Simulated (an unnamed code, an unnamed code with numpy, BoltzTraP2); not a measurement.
## Selenium: |S| of holes against n = N_ionised, fitted and tested on a withheld row

System: Selenium, 3 Se in the cell, space group P3_221. Cell as run: a = 4.355, b = 4.355, c = 4.949 Å, angles 90.0, 90.0, 120.0°, 3 atoms. From the study “What limits the mobility in Selenium”.

Method: DFT PBE, scalar-relativistic, plane waves, PAW (unnamed code). Settings shared by all rows: cutoff 420 eV. The relaxation-time mobilities include in-scattering, computed again from the inputs after a first pass without it. The continuum model cannot tell whether a carrier traps itself on a few atoms, as holes do in many halides and oxides. Two models stand side by side: the polaron model dresses the carrier and counts polar modes alone, while the relaxation-time model keeps the bare mass and adds acoustic and impurity scattering, so their mobilities need not agree. Hellwarth's formula also reads low where kT is well under the phonon energy, by about 3kT/2ħω. These are closed-form models on parabolic, isotropic bands, good for trends.

Parabolic valleys; elastic rates added, polar scattering with in-scattering (Rode's ladder).

Computed values, one withheld:

```csv
n = N_ionised (cm⁻³),|S| of holes (μV/K)
1.000e15,1209
1.000e16,1012
1.000e17,?
1.000e18,630
1.000e19,448
1.000e20,249
```

Choose a law, fit it, and give the withheld |S| of holes (n = N_ionised = 1.000e17 cm⁻³).

**Law.** For a non-degenerate semiconductor the Seebeck coefficient moves by (k/e) ln 10 = 198 μV/K for each decade of carriers, a straight line in log10 n. Only rows with |S| over 200 μV/K (a picked bound, near the onset of degeneracy) and past any maximum of |S| are used. In symbols, S = c0 + c1 log10 n, with |S| of holes in μV/K.

**Fit.** Least squares on 5 rows: the means are 17.6 for log10 n and 709.6 for the value; the sums about the means are Sxx = 17.2 and Sxy = -3285.8. So c1 = Sxy/Sxx = -191.03 and c0 = 709.6 − c1 × 17.6 = 4071.81.

```csv
n = N_ionised (cm⁻³),log10 n,computed,fit,computed − fit
1.000e15,15,1209,1206.4,2.6
1.000e16,16,1012,1015.3,-3.3
1.000e18,18,630,633.3,-3.3
1.000e19,19,448,442.2,5.8
1.000e20,20,249,251.2,-2.2
```

The slope is -191 μV/K a decade, 96 % of the non-degenerate 198.

**Prediction.** At n = N_ionised = 1.000e17 cm⁻³, log10 n = 17, so the law predicts 824.3 μV/K. The computed value is 817 μV/K, 7.3 below the prediction (0.9 % of it). The row lies between fitted rows, so this is an interpolation. The miss is 2 times the rms residual of the fit, 3.7.

Measured cost of this study's runs, whether or not they are used above (Se, 3 atoms), all on 2 threads of AMD EPYC 9R45 (Zen 5), shared host:

| program | run | level | k-mesh | cutoff | dense mesh | runs | wall time |
| --- | --- | --- | --- | --- | --- | --- | --- |
| unnamed code | SCF | PBE | 6×6×4 | 420 eV | – | 1 | 0.69 s |
| unnamed code | relaxation of atoms | PBE | 9×9×6 | 420 eV | – | 1 | 9 s |
| unnamed code | SCF, dense-mesh levels and bands, from a saved state | PBE | 9×9×6 | 420 eV | 18×18×12 | 1 | 11 s |
| unnamed code | SCF and states at listed k-points, from a saved state | PBE | 9×9×6 | 420 eV | – | 3 | 2.3 to 7.3 s each |
| BoltzTraP2 | BoltzTraP2 interpolation and integration | PBE | – | – | 18×18×12 | 1 | 2.8 s |
| unnamed code | relaxation of atoms and states at listed k-points | PBE | 6×6×4 | 420 eV | – | 6 | 2.3 to 5.6 s each |
| unnamed code | DFPT phonons | PBE | 9×9×6 | 420 eV | – | 1 | 95 s |
| unnamed code | SCF | PBE, spin-orbit | 9×9×6 | 420 eV | – | 1 | 10 s |
| unnamed code | SCF, dense-mesh levels and bands, from a saved state | PBE, spin-orbit | 9×9×6 | 420 eV | 18×18×10 | 1 | 64 s |
| unnamed code | SCF and states at listed k-points, from a saved state | PBE, spin-orbit | 9×9×6 | 420 eV | – | 3 | 15 to 41 s each |
| BoltzTraP2 | BoltzTraP2 interpolation and integration | PBE, spin-orbit | – | – | 18×18×10 | 1 | 2.9 s |

[Launcher and loader lines and one remark on files are left out of these logs.]

[Logs are printed without paths, hosts, clocks, repeated set-up lines and the standing remarks that a program may print on its own settings, such as how far it seeks lower states.]

[Hosts, paths, dates, database ids (printed as entryN), source tags and the programs' standing remarks are cut or masked in the printed files.]
